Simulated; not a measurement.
# C (Fd-3m): Zr_C, q = +1

How does the lattice of C (Fd-3m) respond to Zr_C at charge +1, and which states lie at the filling edge? The model is a cell of 128 host atoms with 1 C taken out and 1 Zr put in.

Calculated with an electronic-structure code; plane-wave PAW DFT, PBEsol; relaxation and single points of a defect supercell at fixed charge in a uniform background.

### 1. Set-up

The cell holds 128 atoms: 127 C and 1 Zr. Its edges and angles: a = 10.052 Å, b = 10.052 Å, c = 10.052 Å, α = 60.0°, β = 60.0°, γ = 60.0°. It derives from C (space group Fd-3m). Nearest the centre at fractional (0.500, 0.500, 0.500): Zr85 at 0.00 Å, C86 at 1.54 Å, C54 at 1.54 Å, C78 at 1.54 Å, C84 at 1.54 Å, C53 at 2.51 Å, C55 at 2.51 Å, C83 at 2.51 Å. The cell carries charge +1.

Screening for the image-charge correction: ε∞ = 5.87, ε0 = 5.87, from a response run on this crystal (DFPT, PBEsol) at that run's own cell.

The cell's shortest repeat is 10.1 Å.

The total moment is held at 1 μB.

### 2. Relaxing the atoms, PBEsol

Each atom starts 0.05 Å or so off its site in a random direction: a symmetric start keeps its symmetry, and would miss off-centre moves and Jahn–Teller distortions. Forces are taken at one point at (¼, ¼, ¼). The cell holds 1 electron fewer than the neutral one, with a uniform background that keeps it neutral on the whole. The electron count is odd, so at least one spin is unpaired; this run locks the moment at 1 μB.

Contents of qp1_M1.relax/input.yaml:

```yaml
crystal:
  lattice:
    - [0.0, 7.10752372, 7.10752372]
    - [7.10752372, 0.0, 7.10752372]
    - [7.10752372, 7.10752372, 0.0]
  atoms:
    - { symbol: C, position: [0.0, 0.0, 0.0] }
    - { symbol: C, position: [0.0625, 0.0625, 0.0625] }
[... 19 atom lines left out ...]
    - { symbol: C, position: [0.0625, 0.5625, 0.5625] }
[... 1 atom line left out ...]
    - { symbol: C, position: [0.0625, 0.5625, 0.8125] }
[... 21 atom lines left out ...]
    - { symbol: C, position: [0.3125, 0.3125, 0.5625] }
    - { symbol: C, position: [0.25, 0.25, 0.75] }
    - { symbol: C, position: [0.3125, 0.3125, 0.8125] }
[... 3 atom lines left out ...]
    - { symbol: C, position: [0.3125, 0.5625, 0.3125] }
    - { symbol: C, position: [0.25, 0.5, 0.5] }
    - { symbol: C, position: [0.3125, 0.5625, 0.5625] }
    - { symbol: C, position: [0.25, 0.5, 0.75] }
    - { symbol: C, position: [0.3125, 0.5625, 0.8125] }
[... 2 atom lines left out ...]
    - { symbol: C, position: [0.25, 0.75, 0.25] }
    - { symbol: C, position: [0.3125, 0.8125, 0.3125] }
    - { symbol: C, position: [0.25, 0.75, 0.5] }
    - { symbol: C, position: [0.3125, 0.8125, 0.5625] }
    - { symbol: C, position: [0.25, 0.75, 0.75] }
[... 6 atom lines left out ...]
    - { symbol: C, position: [0.5625, 0.0625, 0.5625] }
[... 1 atom line left out ...]
    - { symbol: C, position: [0.5625, 0.0625, 0.8125] }
[... 3 atom lines left out ...]
    - { symbol: C, position: [0.5625, 0.3125, 0.3125] }
    - { symbol: C, position: [0.5, 0.25, 0.5] }
    - { symbol: C, position: [0.5625, 0.3125, 0.5625] }
    - { symbol: C, position: [0.5, 0.25, 0.75] }
    - { symbol: C, position: [0.5625, 0.3125, 0.8125] }
[... 1 atom line left out ...]
    - { symbol: C, position: [0.5625, 0.5625, 0.0625] }
    - { symbol: C, position: [0.5, 0.5, 0.25] }
    - { symbol: C, position: [0.5625, 0.5625, 0.3125] }
    - { symbol: Zr, position: [0.5, 0.5, 0.5] }
    - { symbol: C, position: [0.5625, 0.5625, 0.5625] }
    - { symbol: C, position: [0.5, 0.5, 0.75] }
    - { symbol: C, position: [0.5625, 0.5625, 0.8125] }
[... 1 atom line left out ...]
    - { symbol: C, position: [0.5625, 0.8125, 0.0625] }
    - { symbol: C, position: [0.5, 0.75, 0.25] }
    - { symbol: C, position: [0.5625, 0.8125, 0.3125] }
    - { symbol: C, position: [0.5, 0.75, 0.5] }
    - { symbol: C, position: [0.5625, 0.8125, 0.5625] }
[... 7 atom lines left out ...]
    - { symbol: C, position: [0.8125, 0.0625, 0.5625] }
[... 4 atom lines left out ...]
    - { symbol: C, position: [0.75, 0.25, 0.25] }
    - { symbol: C, position: [0.8125, 0.3125, 0.3125] }
    - { symbol: C, position: [0.75, 0.25, 0.5] }
    - { symbol: C, position: [0.8125, 0.3125, 0.5625] }
    - { symbol: C, position: [0.75, 0.25, 0.75] }
[... 2 atom lines left out ...]
    - { symbol: C, position: [0.8125, 0.5625, 0.0625] }
    - { symbol: C, position: [0.75, 0.5, 0.25] }
    - { symbol: C, position: [0.8125, 0.5625, 0.3125] }
    - { symbol: C, position: [0.75, 0.5, 0.5] }
[... 5 atom lines left out ...]
    - { symbol: C, position: [0.75, 0.75, 0.25] }
[... 4 atom lines left out ...]
    - { symbol: C, position: [0.8125, 0.8125, 0.8125] }
  host:
    repeats: [4, 4, 4]
    atoms:
      - { symbol: C, position: [0.0, 0.0, 0.0] }
      - { symbol: C, position: [0.25, 0.25, 0.25] }
total_charge: 1
basis:
  ecutwfc: 420
  xc_grid: 2
hamiltonian:
  xc: pbesol
  pseudopotentials: { kind: paw, paw: { folder: soft_1 }, xc_functional: pbe }
kpoints:
  mp_grid: { grid: [1, 1, 1], shift: [0.25, 0.25, 0.25] }
magnetization:
  spin_polarized: true
  initial_magnetization: 1
  spin_locking: { lock_magnetization: hard }
scf:
  occupations: { method: fixed }
  max_iter: 60
output:
  forces: true
  charged_corrections:
    epsilon: 5.87
    static_epsilon: 5.87
    defect_position: [0.5, 0.5, 0.5]
relax:
  f_tol: 0.02
  max_steps: 80
  random_displacement: { amplitude: 0.05, seed: 3241 }
checkpoint:
  write: "../qp1_M1.relax.run"
  compress: false
  write_wavefunctions: true
  write_every: 100000
```

On the command line:

```console
dft run input.yaml --threads 4 --pin off --max-ram 7536MiB --backend cpu --events-out ev --progress --plain --runs-dir out
```

Numbers of over 12 decimals in the logs are rounded to 6 here.

Output:

```text
[... repeated set-up lines and file paths are left out, and long positions are rounded to six places ...]
Engine: dft, aarch64-unknown-linux-gnu
Pseudopotentials: kind: paw
Pseudopotential: C, paw, valence charge 4, recommended cutoff 420 eV (normal), soft_1/C.paw
Pseudopotential: Zr, paw, valence charge 12, recommended cutoff 420 eV (normal), soft_1/Zr.paw
Functional definition: PBEsol
  exchange = pbesol_x
  correlation = pbesol_c
Crystal: 128 atoms, lattice volume = 718.100 Å³
Basis set: ecut = 420 eV, 14163 PW (Γ), exchange–correlation on 144×144×144 points (8 copies of the dense FFT grid, shifted against one another)
Bands: 388, of which v1, the nominal top of the filled ones, is band 260 counted from 1 (259 counted from 0)
Symmetry: 1 space group operations
k-points: 1
Non-local potential: C, projectors of the file, l = 0: 2, l = 1: 2, l = 2: 1
Non-local potential: Zr, projectors of the file, l = 0: 3, l = 1: 2, l = 2: 2, l = 3: 1
PAW form: soft (Blöchl's): semilocal exchange-correlation on the pseudo side does not see the compensation charge
PAW frozen core: C, regenerated for the run's functional, and the local potential with it (the file was generated under x = pbe(κ = 0.804, μ = 0.219515), c = pbe(β = 0.066725))
PAW frozen core: Zr, regenerated for the run's functional, and the local potential with it (the file was generated under x = pbe(κ = 0.804, μ = 0.219515), c = pbe(β = 0.066725))
PAW one-centre angular grid: C, 110 points (default); XC on 64 Gauss nodes
PAW one-centre angular grid: Zr, 590 points (default); XC on 64 Gauss nodes
Initial density: superposition of atomic densities (chi_scale 0.1, normalization cell, long waves kept (reshape's long-wave potential 0.32 eV rms))
Starting moments: Σ|m| = 1 μB on 128 of 128 sites
Initial wavefunctions: pseudopotential atomic-orbital guess
Functional: x = pbesol(κ = 0.804, μ = 0.123457), c = pbesol(β = 0.046)
SCF iter   1: F=—  HF=-35495.047410 eV  |F-HF|=—  |Δ(HF+E_count)|=         —  Δρ=7.99e-2 (↑7.99e-2 ↓7.95e-2)  dr2=3.35e2  dr2_m=8.94e-3  M=1.000 μB ∫|m|=1.001 μB  β_m=0.30  ethr=3.10e-3  ⟨swp⟩=4.0  Hψ=2618  notcnv=0  defer=252
preconditioner: auto → Resta (q_TF=auto, 2.585 Å⁻¹)  ε∞=4.4  [insulator: Δε(μ)=0.343 eV  Ē_g=17.010 eV  n_scr=180 (ndim 8)  ℏωp=31.3 eV  f_vac=0.000  ε∞_Penn≈4.4]
spin=Collinear: Resta preconditioning applied to the charge; magnetization (m = ρ↑ − ρ↓) channel mixes plain (no charge-response kernel on spin).
SCF iter   2: F=—  HF=-35447.908414 eV  |F-HF|=—  |Δ(HF+E_count)|=    4.71e1  Δρ=5.39e-2 (↑5.39e-2 ↓5.32e-2)  dr2=6.66e1  dr2_m=9.84e-3  M=1.000 μB ∫|m|=1.004 μB  β_m=0.43  ethr=3.10e-3  ⟨swp⟩=5.0  Hψ=1331  notcnv=0  defer=253
SCF iter   3: F=—  HF=-35429.444080 eV  |F-HF|=—  |Δ(HF+E_count)|=    1.85e1  Δρ=2.55e-2 (↑2.50e-2 ↓2.55e-2)  dr2=1.37e1  dr2_m=7.40e-2  M=1.000 μB ∫|m|=1.030 μB  β_m=0.58  ethr=3.10e-3  ⟨swp⟩=2.5  Hψ=1309  notcnv=0  defer=252
SCF iter   4: F=—  HF=-35424.569172 eV  |F-HF|=—  |Δ(HF+E_count)|=    4.87e0  Δρ=3.94e-3 (↑3.94e-3 ↓3.83e-3)  dr2=4.21e-1  dr2_m=1.06e-3  M=1.000 μB ∫|m|=1.073 μB  β_m=0.59  ethr=2.63e-3  ⟨swp⟩=2.5  Hψ=1121  notcnv=0  defer=252
SCF iter   5: F=—  HF=-35424.587208 eV  |F-HF|=—  |Δ(HF+E_count)|=   1.80e-2  Δρ=1.81e-3 (↑1.75e-3 ↓1.81e-3)  dr2=5.93e-2  dr2_m=2.35e-4  M=1.000 μB ∫|m|=1.081 μB  β_m=0.80  ethr=8.12e-5  ⟨swp⟩=3.5  Hψ=1205  notcnv=0  defer=252
SCF iter   6: F=—  HF=-35424.615499 eV  |F-HF|=—  |Δ(HF+E_count)|=   2.83e-2  Δρ=4.77e-4 (↑3.61e-4 ↓4.77e-4)  dr2=3.85e-3  dr2_m=1.20e-4  M=1.000 μB ∫|m|=1.091 μB  β_m=0.74  ethr=1.14e-5  ⟨swp⟩=3.0  Hψ=907  notcnv=0  defer=253
SCF iter   7: F=—  HF=-35424.614639 eV  |F-HF|=—  |Δ(HF+E_count)|=   8.60e-4  Δρ=1.69e-4 (↑1.11e-4 ↓1.69e-4)  dr2=3.21e-4  dr2_m=2.70e-5  M=1.000 μB ∫|m|=1.094 μB  β_m=0.79  ethr=7.42e-7  ⟨swp⟩=2.0  Hψ=1305  notcnv=0  defer=253
SCF iter   8: F=—  HF=-35424.614653 eV  |F-HF|=—  |Δ(HF+E_count)|=   1.43e-5  Δρ=4.60e-5 (↑2.83e-5 ↓4.60e-5)  dr2=1.62e-5  dr2_m=3.74e-6  M=1.000 μB ∫|m|=1.096 μB  β_m=0.85  ethr=6.19e-8  ⟨swp⟩=2.5  Hψ=1062  notcnv=0  defer=253
SCF iter   9: F=—  HF=-35424.614657 eV  |F-HF|=—  |Δ(HF+E_count)|=   4.53e-6  Δρ=1.07e-5 (↑9.80e-6 ↓1.07e-5)  dr2=1.97e-6  dr2_m=2.55e-7  M=1.000 μB ∫|m|=1.097 μB  β_m=0.81  ethr=1.93e-9  ⟨swp⟩=4.0  Hψ=1841  notcnv=0
SCF iter  10: F=-35424.614657 eV  HF=-35424.614657 eV  |F-HF|=1.49e-8  |Δ(HF+E_count)|=   1.48e-7  Δρ=2.37e-6 (↑2.37e-6 ↓2.18e-6)  dr2=5.85e-8  dr2_m=1.83e-8  M=1.000 μB ∫|m|=1.098 μB  ethr=3.80e-10  ⟨swp⟩=3.0  Hψ=1605  notcnv=0
SCF 1 converged in 10 iterations: F = -35424.614657 eV  dr2 = 5.85e-8
  greatest PAW one-centre occupation: 1.001 electrons in one spin orbital (limit 2), on the Zr atom at site 84 (counted from 0), in its partial waves of l = 0
relax step   1: F+E_penalty+E_count = -35424.61465715 eV  Δ(F+E_penalty+E_count) = +0.000e0 eV  max|allowed force component| = 1.994e1 eV/Å  Δτ_max = 0.0000 Å  (10 SCF iters, dr2 threshold 1.00e-5 eV, accepted)
[... the SCF cycles and remarks between the steps are left out from here to the last step ...]
relax step   2: F+E_penalty+E_count = -35445.39345443 eV  Δ(F+E_penalty+E_count) = -2.078e1 eV  max|allowed force component| = 9.477e0 eV/Å  Δτ_max = 0.1972 Å  (8 SCF iters, dr2 threshold 1.00e-4 eV, accepted)
relax step   3: F+E_penalty+E_count = -35452.22549576 eV  Δ(F+E_penalty+E_count) = -6.832e0 eV  max|allowed force component| = 1.100e0 eV/Å  Δτ_max = 0.1958 Å  (11 SCF iters, dr2 threshold 1.00e-4 eV, accepted)
relax step   4: F+E_penalty+E_count = -35452.40522560 eV  Δ(F+E_penalty+E_count) = -1.797e-1 eV  max|allowed force component| = 2.758e-1 eV/Å  Δτ_max = 0.0386 Å  (8 SCF iters, dr2 threshold 7.57e-5 eV, accepted)
relax step   5: F+E_penalty+E_count = -35452.43163505 eV  Δ(F+E_penalty+E_count) = -2.641e-2 eV  max|allowed force component| = 5.814e-1 eV/Å  Δτ_max = 0.0171 Å  (9 SCF iters, dr2 threshold 4.75e-6 eV, accepted)
relax step   6: F+E_penalty+E_count = -35452.48152541 eV  Δ(F+E_penalty+E_count) = -4.989e-2 eV  max|allowed force component| = 6.964e-1 eV/Å  Δτ_max = 0.0260 Å  (8 SCF iters, dr2 threshold 2.12e-5 eV, accepted)
relax step   7: F+E_penalty+E_count = -35452.53651923 eV  Δ(F+E_penalty+E_count) = -5.499e-2 eV  max|allowed force component| = 6.038e-1 eV/Å  Δτ_max = 0.0274 Å  (7 SCF iters, dr2 threshold 1.00e-4 eV, accepted)
relax step   8: F+E_penalty+E_count = -35452.38631632 eV  Δ(F+E_penalty+E_count) = +1.502e-1 eV  max|allowed force component| = 2.596e0 eV/Å  Δτ_max = 0.1948 Å  (7 SCF iters, dr2 threshold 1.00e-4 eV, rejected (line search))
[...]
relax step  27: F+E_penalty+E_count = -35452.92830196 eV  Δ(F+E_penalty+E_count) = -1.005e-3 eV  max|allowed force component| = 9.831e-2 eV/Å  Δτ_max = 0.0091 Å  (9 SCF iters, accepted)
relax step  28: F+E_penalty+E_count = -35452.92916633 eV  Δ(F+E_penalty+E_count) = -8.644e-4 eV  max|allowed force component| = 5.789e-2 eV/Å  Δτ_max = 0.0105 Å  (7 SCF iters, dr2 threshold 6.34e-6 eV, accepted)
relax step  29: F+E_penalty+E_count = -35452.92937817 eV  Δ(F+E_penalty+E_count) = -2.118e-4 eV  max|allowed force component| = 5.196e-2 eV/Å  Δτ_max = 0.0057 Å  (7 SCF iters, dr2 threshold 1.16e-6 eV, accepted)
relax step  30: F+E_penalty+E_count = -35452.89511602 eV  Δ(F+E_penalty+E_count) = +3.426e-2 eV  max|allowed force component| = 4.248e-1 eV/Å  Δτ_max = 0.0462 Å  (8 SCF iters, dr2 threshold 9.36e-7 eV, rejected (line search))
SCF iter   1: F=—  HF=-35452.943011 eV  |F-HF|=—  |Δ(HF+E_count)|=         —  Δρ=1.59e-3 (↑1.54e-3 ↓1.59e-3)  dr2=4.86e-2  dr2_m=1.22e-3  M=1.000 μB ∫|m|=1.087 μB  β_m=0.30  ethr=9.79e-5  ⟨swp⟩=5.0  Hψ=1477  notcnv=0  defer=253
SCF iter   2: F=—  HF=-35452.935153 eV  |F-HF|=—  |Δ(HF+E_count)|=   7.86e-3  Δρ=1.07e-3 (↑1.03e-3 ↓1.07e-3)  dr2=1.79e-2  dr2_m=6.06e-4  M=1.000 μB ∫|m|=1.088 μB  β_m=0.54  ethr=9.37e-6  ⟨swp⟩=2.0  Hψ=805  notcnv=0  defer=253
SCF iter   3: F=—  HF=-35452.930533 eV  |F-HF|=—  |Δ(HF+E_count)|=   4.62e-3  Δρ=2.56e-4 (↑2.25e-4 ↓2.56e-4)  dr2=7.95e-4  dr2_m=5.38e-5  M=1.000 μB ∫|m|=1.089 μB  β_m=0.63  ethr=3.45e-6  ⟨swp⟩=3.0  Hψ=1066  notcnv=0  defer=253
SCF iter   4: F=—  HF=-35452.930389 eV  |F-HF|=—  |Δ(HF+E_count)|=   1.44e-4  Δρ=5.70e-5 (↑5.15e-5 ↓5.70e-5)  dr2=9.18e-5  dr2_m=2.08e-6  M=1.000 μB ∫|m|=1.090 μB  β_m=0.60  ethr=1.53e-7  ⟨swp⟩=2.5  Hψ=1056  notcnv=0  defer=253
SCF iter   5: F=—  HF=-35452.929679 eV  |F-HF|=—  |Δ(HF+E_count)|=   7.10e-4  Δρ=2.58e-5 (↑2.04e-5 ↓2.58e-5)  dr2=8.09e-6  dr2_m=8.91e-7  M=1.000 μB ∫|m|=1.090 μB  β_m=0.72  ethr=1.77e-8  ⟨swp⟩=2.5  Hψ=1054  notcnv=0  defer=241
SCF iter   6: F=—  HF=-35452.929680 eV  |F-HF|=—  |Δ(HF+E_count)|=   7.26e-7  Δρ=6.49e-6 (↑5.61e-6 ↓6.49e-6)  dr2=5.23e-7  dr2_m=6.54e-8  M=1.000 μB ∫|m|=1.090 μB  β_m=0.77  ethr=1.56e-9  ⟨swp⟩=2.5  Hψ=1056  notcnv=0  defer=241
iter 7 did not close the SCF: its close was put off for a magnetic moment that had not settled (scf_convergence_deferred on its scf_iter line)
SCF iter   7: F=-35452.929680 eV  HF=-35452.929680 eV  |F-HF|=1.83e-8  |Δ(HF+E_count)|=   8.41e-8  Δρ=1.90e-6 (↑1.43e-6 ↓1.90e-6)  dr2=4.72e-8  dr2_m=7.89e-9  M=1.000 μB ∫|m|=1.090 μB  β_m=0.86  ethr=1.93e-11  ⟨swp⟩=4.0  Hψ=2130  notcnv=0
SCF iter   8: F=-35452.929680 eV  HF=-35452.929680 eV  |F-HF|=1.23e-9  |Δ(HF+E_count)|=   6.03e-9  Δρ=4.14e-7 (↑2.84e-7 ↓4.14e-7)  dr2=2.28e-9  dr2_m=3.80e-10  M=1.000 μB ∫|m|=1.090 μB  ethr=9.10e-12  ⟨swp⟩=1.5  Hψ=1845  notcnv=0
SCF 31 converged in 8 iterations: F = -35452.929680 eV  dr2 = 2.28e-9
relax step  31: F+E_penalty+E_count = -35452.92968025 eV  Δ(F+E_penalty+E_count) = -3.021e-4 eV  max|allowed force component| = 1.302e-2 eV/Å  Δτ_max = 0.0037 Å  (8 SCF iters, accepted)
NSCF: frozen V_eff on 1 k-points
the band table was solved once a step of the walk had ended and its energy, with any forces and stress, was formed, with the checks that follow a solve (3691 applications of the Hamiltonian). They found nothing against the state; [...]
SCF converged after 8 iterations
Stability checked in part: among states of this total moment the steps that led to this state did not find it unstable. No probe was made; neither looks for a lower state of another moment (fixed_total_moment; see scf.lower_state_search)
Magnetization: 1.0000 μB (260.0000 up, 259.0000 down)
Absolute magnetization: 1.0956 μB (∫|ρ↑−ρ↓|, with the PAW one-centre terms)
Spin contamination: 0.0013 ħ² per cell (⟨S²⟩ above its minimum at these occupations)
Per-site moments (μB) at R_I (Å): [(5.783424051621827e-5, 0.633913), (0.00150965, 0.633628), (0.000130307, 0.632470), [... 125 left out ...]
Free energy (F): -35452.929680 eV
Harris-Foulkes:  -35452.929680 eV  (|F-HF|=1.23e-9)
Internal energy: -35452.929680 eV  (E = F + TS)
E sigma→0 (E₀):  -35452.929680 eV
Fermi energy:    14.080145 (↑ 14.080145, ↓ 13.992876) eV
--- Per-component energies (eV) ---
  E_band       = 2341.432150
  E_kinetic    = 11805.102044
  E_local      = -7395.921773  (includes V_loc(G=0)·N_el)
  E_nonlocal   = 3002.471350
  E_hartree    = 1842.400267
  E_xc         = -6188.605705
  E_vxc        = -7659.826416  (∫ρ·V_xc dr)
  E_paw        = -15118.401327  (= ΣΔE_a)
  E_vpaw       = -1095.195873  (= ΣTr[D̂ρ^β])
  E_aug_tail   = 0.002560  (compensation charges beyond the density's cutoff)
  E_ewald      = -23402.822578
  E_core_change = 2.845483  (= ΣΔE_core)
  E_smearing   = -0.000000  (= −TS)
  E_closure    = 0.000000  (closes the sum)
  E_deformation_potential = 22.355373  (in the stress; not in F)
  Σ components = -35452.929680   (vs F -35452.929680, Δ=0.00e0)
--- Forces (eV/Å), atoms counted from 1 ---
  atom   1  C      0.00028402     0.00052922     0.00000850
  atom   2  C     -0.00149284     0.00057906     0.00102823
  [... 50 atoms left out ...]
  atom  53  C      0.00056199     0.00204702     0.00160314
  atom  54  C     -0.01302075    -0.00040098     0.00046343
  atom  55  C     -0.00307251     0.00164932     0.00205708
  [... 5 atoms left out ...]
  atom  61  C      0.00344434    -0.00217490     0.00311595
  [... 16 atoms left out ...]
  atom  78  C      0.00862914    -0.00760841     0.00052991
  atom  79  C     -0.00277212     0.00295178    -0.00512373
  [... 4 atoms left out ...]
  atom  84  C     -0.00143355    -0.01179811    -0.00755870
  atom  85  Zr     0.00342842     0.00856213    -0.00022053
  atom  86  C      0.00189746     0.00102223     0.00032892
  atom  87  C      0.00063850     0.00058655    -0.00261818
  [... 41 atoms left out ...]
  max |Σ_I F_I| component: 3.22e-5 eV/Å
--- Charged-cell corrections in eV (Makov–Payne, q = +1.000 e, ε = 5.870) ---
  F (periodic)     = -35452.929680  (uncorrected; the corrections below are reported, never added to it)
  E_corr1          = +0.395605  (monopole, q²α_M/2εL)
  F Makov-Payne    = -35452.534075  (F + E_corr1; no measured alignment; for a localised charge, not one spread in a band: unchecked)
  no potential alignment in this run, which stands beside a crystal: run the host's input off dft write-host-input, and read the two finished runs by dft place-levels (neither reads a slab, a wire or a sheet, whose cell leaves a vacuum)
--- Band table (eV) ---
  k-point 0 ↑: bands = ["-33.3264", "-12.6751", "-12.4360", "-12.0875", [... 380 left out ...] "24.7318", "24.7595", "24.7814", "24.8274"]
  k-point 0 ↓: bands = ["-33.1899", "-12.4506", "-12.2374", "-12.0333", [... 380 left out ...] "24.7426", "24.7723", "24.7897", "24.8358"]
--- Relaxed structure (31 steps of the walk, 25 accepted, 0 SCFs on fresh bases) ---
  F+E_penalty+E_count = -35452.92968025 eV   max|allowed force component| = 1.302e-2 eV/Å
  atoms:
    - { symbol: C, position: [0.000153, 0.000737, 5.7813208367306845e-5] }
    - { symbol: C, position: [0.062626, 0.063252, 0.062579] }
    [... 50 atoms left out ...]
    - { symbol: C, position: [0.242044, 0.503957, 0.503300] }
    - { symbol: C, position: [0.268378, 0.582883, 0.582273] }
    - { symbol: C, position: [0.241988, 0.502471, 0.757310] }
    [... 5 atoms left out ...]
    - { symbol: C, position: [0.242030, 0.757921, 0.501810] }
    [... 16 atoms left out ...]
    - { symbol: C, position: [0.582971, 0.255294, 0.589141] }
    - { symbol: C, position: [0.500512, 0.241515, 0.759826] }
    [... 4 atoms left out ...]
    - { symbol: C, position: [0.583029, 0.589818, 0.254634] }
    - { symbol: Zr, position: [0.491082, 0.478499, 0.477787] }
    - { symbol: C, position: [0.567486, 0.568071, 0.567374] }
    - { symbol: C, position: [0.500000, 0.500617, 0.750441] }
    [... 41 atoms left out ...]
```

Wall time 14 min (4 threads of Arm Neoverse V2, shared host); peak memory 3.3 GiB.

Step by step (22 of 31):

```csv
step,energy less that of the first step (eV),largest force component (eV/Å)
1,0.0000,19.9390
2,-20.7788,9.4775
4,-27.7906,0.2758
5,-27.8170,0.5814
7,-27.9219,0.6038
8,-27.7717,2.5962
10,-28.0583,1.3430
11,-28.1227,1.3911
12,-28.2433,0.8583
14,-28.2421,1.4714
15,-28.3073,0.2146
17,-28.3096,0.0198
18,-28.3096,0.0199
20,-28.3097,0.0246
21,-28.3097,0.1920
22,-28.3105,0.0795
24,-28.3104,0.2372
25,-28.3126,0.1214
27,-28.3136,0.0983
28,-28.3145,0.0579
30,-28.2805,0.4248
31,-28.3150,0.0130
```

Relaxation steps 8, 14, 21, 24, 26, 30 were tried and not accepted.

The atoms that moved most (Å, from the sites as typed, ahead of the random displacement, the mean shift of all atoms taken out):

```csv
atom,dx,dy,dz,length
C78,-0.219,0.336,-0.265,0.480
C84,-0.218,-0.264,0.336,0.480
Zr85,-0.312,-0.220,-0.220,0.441
C54,0.284,-0.172,-0.172,0.374
C86,0.073,0.071,0.071,0.124
C77,-0.049,0.058,-0.063,0.099
C83,-0.049,-0.063,0.058,0.099
C91,0.008,-0.060,0.075,0.096
```

The largest force component ends at 0.0130 eV/Å, within the tolerance of 0.02 eV/Å. The energy fell by 28.32 eV, counted from the randomly displaced start.

Neighbours of Zr85 at the end:

```csv
atom,distance (Å)
C84,1.894
C78,1.895
C54,1.902
C86,2.099
C83,2.235
C77,2.235
C53,2.276
C76,2.537
C109,2.553
C115,2.553
```

(Part 1 of 2 ends here.)

[Logs are printed without paths, hosts, clocks, repeated set-up lines and the standing remarks that a program may print on its own settings, such as how far it seeks lower states.]

[Hosts, paths, dates, database ids (printed as entryN), source tags and the programs' standing remarks are cut or masked in the printed files.]

[A defect's name tells the site on which it was built; relaxed atoms can leave that site.]

[For some hosts the program warned that the k-mesh of the response run may be too coarse for force constants and the static dielectric constant; such warnings are not shown here.]
